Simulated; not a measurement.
**AlP (F-43m):P_Al, thermodynamic levels from a 64-atom cell**

Wanted: the transition levels of a antisite in AlP (F-43m), from a cell of 64 host atoms with 1 Al taken out and 1 P put in.

Main program and level: unnamed code; place-levels on LDA runs: charge-transition levels and formation energies with image-charge correction and potential alignment at the atomic sites.

## Step 1: The structure

The cell holds 64 atoms: 31 Al and 33 P. Cell: a = 10.868 Å, b = 10.868 Å, c = 10.868 Å, α = 90.0°, β = 90.0°, γ = 90.0°. It derives from AlP (space group F-43m). Nearest the centre at fractional (0.500, 0.500, 0.500): P57 at 0.00 Å, P8 at 2.35 Å, P46 at 2.35 Å, P31 at 2.35 Å, P53 at 2.35 Å, Al58 at 3.84 Å, Al60 at 3.84 Å, Al59 at 3.84 Å.

As a file:

```xyz
64
Lattice="10.8676 0.0000 0.0000 0.0000 0.0000 -10.8676 0.0000 10.8676 0.0000" Properties=species:S:1:pos:R:3 pbc="T T T"
Al    0.0000    0.0000    0.0000
Al    0.0000    2.7169   -2.7169
Al    2.7169    2.7169    0.0000
Al    2.7169    0.0000   -2.7169
P     1.3585    4.0754   -1.3585
P     1.3585    1.3585   -4.0754
P     4.0754    1.3585   -1.3585
P     4.0754    4.0754   -4.0754
Al    0.0000    5.4338    0.0000
Al    0.0000    8.1507   -2.7169
Al    2.7169    8.1507    0.0000
Al    2.7169    5.4338   -2.7169
P     1.3585    9.5092   -1.3585
P     1.3585    6.7923   -4.0754
P     4.0754    6.7923   -1.3585
P     4.0754    9.5092   -4.0754
Al    0.0000    0.0000   -5.4338
Al    0.0000    2.7169   -8.1507
Al    2.7169    2.7169   -5.4338
Al    2.7169    0.0000   -8.1507
P     1.3585    4.0754   -6.7923
P     1.3585    1.3585   -9.5092
P     4.0754    1.3585   -6.7923
P     4.0754    4.0754   -9.5092
Al    0.0000    5.4338   -5.4338
Al    0.0000    8.1507   -8.1507
Al    2.7169    8.1507   -5.4338
Al    2.7169    5.4338   -8.1507
P     1.3585    9.5092   -6.7923
P     1.3585    6.7923   -9.5092
P     4.0754    6.7923   -6.7923
P     4.0754    9.5092   -9.5092
Al    5.4338    0.0000    0.0000
Al    5.4338    2.7169   -2.7169
Al    8.1507    2.7169    0.0000
Al    8.1507    0.0000   -2.7169
P     6.7923    4.0754   -1.3585
P     6.7923    1.3585   -4.0754
P     9.5092    1.3585   -1.3585
P     9.5092    4.0754   -4.0754
Al    5.4338    5.4338    0.0000
Al    5.4338    8.1507   -2.7169
Al    8.1507    8.1507    0.0000
Al    8.1507    5.4338   -2.7169
P     6.7923    9.5092   -1.3585
P     6.7923    6.7923   -4.0754
P     9.5092    6.7923   -1.3585
P     9.5092    9.5092   -4.0754
Al    5.4338    0.0000   -5.4338
Al    5.4338    2.7169   -8.1507
Al    8.1507    2.7169   -5.4338
Al    8.1507    0.0000   -8.1507
P     6.7923    4.0754   -6.7923
P     6.7923    1.3585   -9.5092
P     9.5092    1.3585   -6.7923
P     9.5092    4.0754   -9.5092
P     5.4338    5.4338   -5.4338
Al    5.4338    8.1507   -8.1507
Al    8.1507    8.1507   -5.4338
Al    8.1507    5.4338   -8.1507
P     6.7923    9.5092   -6.7923
P     6.7923    6.7923   -9.5092
P     9.5092    6.7923   -6.7923
P     9.5092    9.5092   -9.5092
```

Screening for the image-charge correction: ε∞ = 8.31, ε0 = 10.54, computed on the host (DFPT, PBEsol, on the r2SCAN cell), and a cell off the functional's own equilibrium shifts the ionic part.

The cell's shortest repeat is 10.9 Å.

## Step 2: The runs of each charge state

Levels follow from differences of total energies between charge states, each relaxed by itself.

Random displacements of about 0.05 Å break the site symmetry at the start, so that the relaxation can reach a distorted minimum if there is one. Forces are taken at the zone centre alone. The cell holds 1 electron fewer than the neutral one, with a uniform background that keeps it neutral on the whole. The electron count is odd, so at least one spin is unpaired; this run locks the moment at 1 μB.

The sampling was tested on the host first: at the k-points planned (1x1x1 Gamma-centred) its energy lies 0.056 eV an atom from the dense-mesh value, so the final energies take a denser sampling.

One of the inputs; charge, spin and start change from state to state.

The input, qp1_M1.relax_smeared/input.yaml:

```yaml
crystal:
  lattice:
    - [5.43381788, 0.0, 0.0]
    - [0.0, 0.0, -5.43381788]
    - [0.0, 5.43381788, 0.0]
  atoms:
    - { symbol: Al, position: [0.0, 0.0, 0.0] }
    - { symbol: Al, position: [0.0, 0.5, 0.5] }
    - { symbol: Al, position: [0.5, 0.0, 0.5] }
    - { symbol: Al, position: [0.5, 0.5, 0.0] }
    - { symbol: P, position: [0.25, 0.25, 0.75] }
    - { symbol: P, position: [0.25, 0.75, 0.25] }
    - { symbol: P, position: [0.75, 0.25, 0.25] }
    - { symbol: P, position: [0.75, 0.75, 0.75] }
  supercell: [2, 2, 2]
  defects: [{ substitution: { at: 56, symbol: P } }]
total_charge: 1
basis:
  ecutwfc: 420
  xc_grid: 2
hamiltonian:
  xc: lda
kpoints:
  mp_grid: { grid: [1, 1, 1] }
magnetization:
  spin_polarized: true
  initial_magnetization: 1
  spin_locking: { lock_magnetization: hard }
scf:
  occupations: { method: fermi_dirac, width: 0.01 }
  max_iter: 60
output:
  forces: true
  charged_corrections: { epsilon: 8.31, static_epsilon: 10.54 }
relax:
  f_tol: 0.01
  max_steps: 80
  random_displacement: { amplitude: 0.05, seed: 7520 }
checkpoint:
  write: "../qp1_M1.relax_smeared.run"
  compress: false
  write_wavefunctions: true
  write_every: 100000
```

Command:

```console
$ dft run input.yaml --threads 4 --pin off --max-ram 9420MiB --backend cpu --events-out ev --progress --plain --runs-dir out
```

Defect states can disperse in a cell of this size, so the energy is taken again at a 2×2×2 shifted mesh, on the relaxed structure.

The run of this state that the levels use, under LDA:

The input, qp1_M1.point/input.yaml:

```yaml
crystal:
  checkpoint: "../qp1_M1.relax_smeared.run"
  host: checkpoint
total_charge: 1
basis:
  ecutwfc: 420
  xc_grid: 2
hamiltonian:
  xc: lda
kpoints:
  mp_grid: { grid: [2, 2, 2], shift: [0.5, 0.5, 0.5] }
magnetization:
  spin_polarized: true
  initial_magnetization: 1
  spin_locking: { lock_magnetization: hard }
scf:
  occupations: { method: fermi_dirac, width: 0.01 }
  max_iter: 60
output:
  forces: true
  eigenvalues: true
  charged_corrections:
    epsilon: 8.31
    static_epsilon: 10.54
    defect_position: [0.5, 0.5, 0.5]
  eigenstates: { localisation: true }
  populations: true
  efg: {}
checkpoint:
  write: "../qp1_M1.point.run"
  compress: false
  write_wavefunctions: false
  write_every: 100000
```

Relaxations under LDA at the zone centre alone; times on 4 threads of Arm Neoverse V1, shared host:

| charge | moment (μB) | occupations | outcome | steps | largest displacement against the far atoms (Å) | time |
| --- | --- | --- | --- | --- | --- | --- |
| 0 | 0 | fermi-dirac | converged | 4 | 0.02 | 23 s |
| +1 | 1 | fermi-dirac | converged | 4 | 0.06 | 45 s |
| 0 | 2 | fermi-dirac | converged | 8 | 0.10 | 84 s |

Single points under LDA at a 2×2×2 shifted mesh; times on 4 threads of Arm Neoverse V1, shared host:

```csv
charge,moment (μB),occupations,outcome,time
0,0,fermi-dirac,converged,81 s
+1,1,fermi-dirac,converged,2.7 min
0,2,fermi-dirac,converged,3.5 min
```

Distances (Å) from P57 to the nearest atoms after relaxation with LDA:

```
charge  moment (μB)      1.      2.      3.      4.       5.       6.
     0            0  P 2.37  P 2.37  P 2.37  P 2.37  Al 3.84  Al 3.84
     0            2  P 2.27  P 2.27  P 2.27  P 2.37  Al 3.75  Al 3.75
    +1            1  P 2.29  P 2.29  P 2.29  P 2.29  Al 3.84  Al 3.84
```

## Step 3: place-levels, LDA

A charged cell interacts with its images and the background, and its potential has another zero than the host's. place-levels removes the first by a point-charge model, screened by the static dielectric constant since the ions have relaxed around the charge, and the second by comparing potentials at atoms far from the defect.

The host is a run of the defect-free crystal in the same cutoffs, grids and k-points, so that basis and sampling errors cancel in part in the differences. Its band edges come from a run of the primitive cell that searches the zone for them. Chemical potentials are energies per atom of Al (fcc) and P (black phosphorus), run with the same functional and cutoff.

The input, levels.point.yaml:

```yaml
host:
  run: host.point.run
  levels_from: { run: edges.point.run }
states: [q0.point.run, qp1_M1.point.run, q0_M2.point.run]
geometry_from:
  q0.point.run: q0.relax_smeared.run
  qp1_M1.point.run: qp1_M1.relax_smeared.run
  q0_M2.point.run: q0_M2.relax_smeared.run
chemical_potentials:
  Al:
    energy: -512.883432
    dataset: <sha256 of the dataset>
  P:
    energy: -725.958304
    dataset: <sha256 of the dataset>
epsilon: 8.31
static_epsilon: 10.54
vertical:
  - { from: qp1_M1.point.run, to: qp1_M1.point_neutral.run }
```

Command:

```console
$ dft place-levels levels.point.yaml -- --threads 4 --pin off --max-ram 9420MiB
```

Numbers of over 12 decimals in the logs are rounded to 6 here.

The program printed:

```text
[... repeated set-up lines and file paths are left out, and long positions are rounded to six places ...]
(+1/0) 1.055 eV above the valence edge, 0.364 eV under the conduction edge
formation energy of charge +1: +1.841 eV with the Fermi level at the valence edge
formation energy of charge 0: +2.897 eV with the Fermi level at the valence edge
vertical +1 to 0: no energy, since no alignment is typed
  the change from vertical[0].from (qp1_M1.point.run) to vertical[0].to (qp1_M1.point_neutral.run): by its spins about the atoms it stands at 0.500 0.500 0.501, with an rms radius of about 3.5 Å (2.0 2.0 2.0 Å across the planes of the cell's vectors); [...]
  edges by lda of host.levels_from (edges.point.run), its mesh sampled to repeats of 34.58 Å (the valence edge +0.151 eV and the conduction edge -0.485 eV from those of the host's own run), gap 1.420 eV; the host is sampled to repeats of 30.74 Å
  the defect's cells are sampled to repeats of 30.74 Å, like sampling
  charge +1: -39897.5666 eV with its correction of +0.189 eV, at epsilon 10.54, aligned at sites: +0.0108 eV, mean over 35 atomic sites at or beyond 5.43 Å from the defect at [0.5000, 0.5000, 0.5000], with +0.000000 for the charge's moments and without [...]
  charge 0: +0.000 eV for its dipole among its images, +0.000 omitted
  charge 0: states[2] (q0_M2.point.run) stands 0.513 eV higher, with a moment of 2.00 μB against 0.00
  states[2] (q0_M2.point.run): levels filled in part (TS 0.004 eV): its energy is of no whole electron's
  of states[1] (qp1_M1.point.run): it parts from the run at its places by a charge that spreads by about 2 Å along one vector (1.9 Å or more is wide), by the spins about the atoms, where the cell does not tell a trapped carrier from a band state. [...]
  of states[2] (q0_M2.point.run): it set out from the moments of a save, which an earlier run chose (saved_moments_taken); [...]
  of vertical[0].from (qp1_M1.point.run): it parts from the run at its places by a charge that spreads by about 2 Å along one vector (1.9 Å or more is wide), by the spins about the atoms, where the cell does not tell a trapped carrier from a band state. [...]
```

The job ended after 0.31 s (4 threads of Arm Neoverse V1, shared host).

Levels between the charges placed, in eV above the valence top:

|  | gap (eV) | (+1/0) |
| --- | --- | --- |
| LDA | 1.42 | 1.06 |

Corrections by state:

| charge | moment (μB) | image terms and alignment (eV) | band filling (eV) | ε used | over the lowest of its charge, as the program ranks them, band filling apart (eV) |
| --- | --- | --- | --- | --- | --- |
| +1 | 1.0 | 0.189 | - | 10.54 | 0.000 |
| 0 | 0.0 | 0.000 | - | - | 0.000 |
| 0 | 2.0 | 0.000 | - | - | 0.513 |

The charged structures listed were also run neutral, and place-levels reads from each pair, by the potential or the spins, how wide the charge is by which they differ; that can be the carrier of either run.

```
charge  rms radius (Å)  spread where it is widest against the cell (Å)  wide from (Å)  reading
    +1             3.5                                            2.05           1.88     wide
```

The neutral runs of these pairs need not share the spin of the lowest neutral state, and very wide values only mean spread over the cell.

From the program's caveats on the states, each cut to its opening words:

- charge +1 (1 μB): it parts from the run at its places by a charge that spreads by about 2 Å along one vector (1.9 Å or more is wide), by the spins about the atoms, where the [...]
- charge 0 (2 μB): it set out from the moments of a save, which an earlier run chose
- charge 0 (2 μB): its moments are held at its close (magnetization.spin_locking), by a field of 0.221 eV a Bohr magneton, and its energy and levels are of the state that this [...]

The host's formation energy from the elements is -0.600 eV per atom; it sets how far the chemical potentials can move.

Limit set by the element alone; other compounds of these elements are not counted. Chemical potentials from the elements' reference states: Al 0.00 eV, P -1.20 eV. Formation energy by charge state (Al-rich; gap 1.42 eV):

| charge | at valence top (eV) | at conduction bottom (eV) | correction included (eV) |
| --- | --- | --- | --- |
| +1 | 3.04 | 4.46 | 0.19 |
| 0 | 4.10 | 4.10 | 0.00 |

(Fermi level (eV), lowest formation energy (eV)): (0.00, 3.04), (0.13, 3.17), (0.26, 3.30), (0.39, 3.43), (0.52, 3.56), (0.64, 3.69), (0.77, 3.82), (0.90, 3.94), (1.03, 4.07), (1.16, 4.10), (1.29, 4.10), (1.42, 4.10)

Limit set by the element alone; other compounds of these elements are not counted. Chemical potentials from the elements' reference states: P 0.00 eV, Al -1.20 eV. Formation energies (P-rich), with the Fermi level at the valence top and at the conduction bottom (gap 1.42 eV):

```
charge  at valence top (eV)  at conduction bottom (eV)  correction included (eV)
    +1                 0.64                       2.06                      0.19
     0                 1.70                       1.70                      0.00
```

| Fermi level (eV) | lowest formation energy (eV) |
| --- | --- |
| 0.00 | 0.64 |
| 0.13 | 0.77 |
| 0.26 | 0.90 |
| 0.39 | 1.03 |
| 0.52 | 1.16 |
| 0.64 | 1.29 |
| 0.77 | 1.42 |
| 0.90 | 1.55 |
| 1.03 | 1.67 |
| 1.16 | 1.70 |
| 1.29 | 1.70 |
| 1.42 | 1.70 |

## Step 4: Another choice

The levels are placed again with one choice changed, to see how much they rest on it.

levels.try0.yaml is levels.point.yaml with these lines changed:

```diff
-epsilon: 8.31
-static_epsilon: 10.54
+epsilon: 1.0001
+static_epsilon: 1.0001
```

Command:

```console
$ dft place-levels levels.try0.yaml -- --threads 4 --pin off --max-ram 9420MiB
```

The program printed:

```text
(+1/0) 0.042 eV beneath the valence edge, in the valence band
formation energy of charge +1: +2.939 eV with the Fermi level at the valence edge
formation energy of charge 0: +2.897 eV with the Fermi level at the valence edge
vertical +1 to 0: no energy, since no alignment is typed
[...]
[... the lines on each state left out ...]
```

The job ended after 0.31 s (4 threads of Arm Neoverse V1, shared host).

The change: no screening of the image charge.

Levels in eV above the valence top; the changed ones are not the defect's:

|  | gap (eV) | (+1/0) |
| --- | --- | --- |
| changed | 1.42 | -0.04 |
| as set up | 1.42 | 1.06 |

The largest shift is 1.10 eV.

## Step 5: What a wrong or other choice does

In this try the input is made faulty on purpose, to show what that does.

Another version of the file is tried.

levels.try1.yaml is levels.point.yaml with these lines changed:

```diff
-states: [q0.point.run, qp1_M1.point.run, q0_M2.point.run]
+states: [q0.relax_smeared.run, qp1_M1.point.run, q0_M2.point.run]
-  q0.point.run: q0.relax_smeared.run
```

Command:

```console
$ dft place-levels levels.try1.yaml -- --threads 4 --pin off --max-ram 9420MiB
```

The program printed:

```text
Error: states: the states of charge +0 and +1 were not made alike: the mesh or its shifts (kpoints.further_shifts)
```

It took 0.24 s on 4 threads of Arm Neoverse V1, shared host.

The change: a state from another k-mesh.

The command refused this file.

## Step 6: Results

| Quantity | Value |
| --- | --- |
| gap of the host | 1.42 eV (LDA) |
| level (plus 1/0) | 1.06 eV above the valence top |
| lowest of the charges placed, just above the valence top (0.02 eV) | +1 |
| lowest of the charges placed, just below the conduction bottom (0.02 eV) | 0 |
| lowest formation energy at mid-gap of the charges run, Al-rich | 3.75 eV |
| lowest formation energy at mid-gap of the charges run, P-rich | 1.35 eV |

Of the charges placed (0 and +1), the lowest changes at 1.06 eV (+1/0) above the valence top, in a gap of 1.42 eV. Charges above +1 and below 0 were not placed, so these runs say nothing of levels that involve them. States placed: +1 at 1 μB; 0 at 0 μB and 2 μB. Other spin states or structures, where not listed, weren't placed. Keep in mind: LDA makes the gap too small and tends to spread out bound carriers; force components of up to 0.14 eV/Å remain in a run at the final settings.

[Logs are printed without paths, hosts, clocks, repeated set-up lines and the standing remarks that a program may print on its own settings, such as how far it seeks lower states.]

[Hosts, paths, dates, database ids (printed as entryN), source tags and the programs' standing remarks are cut or masked in the printed files.]

[Where a table of states has a column of steps, it counts the stored structures, which are thinned; the runs took as many ionic steps or more.]

[A defect's name tells the site on which it was built; relaxed atoms can leave that site.]

[For some hosts the program warned that the k-mesh of the response run may be too coarse for force constants and the static dielectric constant; such warnings are not shown here.]
